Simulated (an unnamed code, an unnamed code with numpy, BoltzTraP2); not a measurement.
## ZnCdS2: |S| of electrons against n = N_ionised, fitted and tested on a withheld row

System: ZnCdS2, 1 Zn, 1 Cd and 2 S in the cell, space group P3m1. Cell as run: a = 3.886, b = 3.886, c = 6.457 Å, angles 90.0, 90.0, 120.0°, 4 atoms. From the study “ZnCdS2: polar coupling, polarons and model mobilities”.

Method: DFT LDA, scalar-relativistic, plane waves, PAW (unnamed code). Settings shared by all rows: cutoff 420 eV. The relaxation-time mobilities include in-scattering, computed again from the inputs after a first pass without it. The continuum model cannot tell whether a carrier traps itself on a few atoms, as holes do in many halides and oxides. Two models stand side by side: the polaron model dresses the carrier and counts polar modes alone, while the relaxation-time model keeps the bare mass and adds acoustic and impurity scattering, so their mobilities need not agree. Hellwarth's formula also reads low where kT is well under the phonon energy, by about 3kT/2ħω. These are closed-form models on parabolic, isotropic bands, good for trends.

Parabolic valleys; elastic rates added, polar scattering with in-scattering (Rode's ladder).

Computed values, one withheld:

```tsv
n = N_ionised (cm⁻³)	|S| of electrons (μV/K)
1.000e15	793
1.000e16	?
1.000e17	415
1.000e18	246
1.000e19	100
1.000e20	27
```

Q: Fit the rows given and predict the |S| of electrons at n = N_ionised = 1.000e16 cm⁻³.

**Law.** For a non-degenerate semiconductor the Seebeck coefficient moves by (k/e) ln 10 = 198 μV/K for each decade of carriers, a straight line in log10 n. Only rows with |S| over 200 μV/K (a picked bound, near the onset of degeneracy) and past any maximum of |S| are used. In symbols, S = c0 + c1 log10 n, with |S| of electrons in μV/K.

**Fit.** Least squares on 3 rows: the means are 16.6667 for log10 n and 484.667 for the value; the sums about the means are Sxx = 4.66667 and Sxy = -855.333. So c1 = Sxy/Sxx = -183.29 and c0 = 484.667 − c1 × 16.6667 = 3539.43.

```tsv
n = N_ionised (cm⁻³)	log10 n	computed	fit	computed − fit
1.000e15	15	793	790.1	2.9
1.000e17	17	415	423.5	-8.5
1.000e18	18	246	240.2	5.8
```

The slope is -183 μV/K a decade, 92 % of the non-degenerate 198.

**Prediction.** At n = N_ionised = 1.000e16 cm⁻³, log10 n = 16, so the law predicts 606.8 μV/K. The computed value is 599 μV/K, 7.8 below the prediction (1.3 % of it). The row lies between fitted rows, so this is an interpolation.

Wall times in the study that this comes from, which may hold more runs than are used here (LDA, ZnCdS2, 4 atoms), all on 2 threads of Intel Xeon 6975P-C (Granite Rapids), shared host:

| program | run | k-mesh | cutoff | dense mesh | runs | wall time |
| --- | --- | --- | --- | --- | --- | --- |
| unnamed code | SCF | 6×6×4 | 420 eV | – | 3 | 2.5 to 4.5 s each |
| unnamed code | cell relaxation | 9×9×4 | 420 eV | – | 3 | 9.1 to 22 s each |
| unnamed code | SCF | 9×9×4 | 420 eV | – | 1 | 13 s |
| unnamed code | SCF, dense-mesh levels and bands, from a saved state | 9×9×4 | 420 eV | 18×18×10 | 1 | 27 s |
| unnamed code | SCF and states at listed k-points, from a saved state | 9×9×4 | 420 eV | – | 1 | 11 s |
| BoltzTraP2 | BoltzTraP2 interpolation and integration | – | – | 18×18×10 | 1 | 6.3 s |
| unnamed code | relaxation of atoms and states at listed k-points | 6×6×4 | 420 eV | – | 6 | 5.3 to 20 s each |
| unnamed code | DFPT phonons | 9×9×4 | 420 eV | – | 1 | 2.5 min |

[Launcher and loader lines and one remark on files are left out of these logs.]

[Logs are printed without paths, hosts, clocks, repeated set-up lines and the standing remarks that a program may print on its own settings, such as how far it seeks lower states.]

[Hosts, paths, dates, database ids (printed as entryN), source tags and the programs' standing remarks are cut or masked in the printed files.]
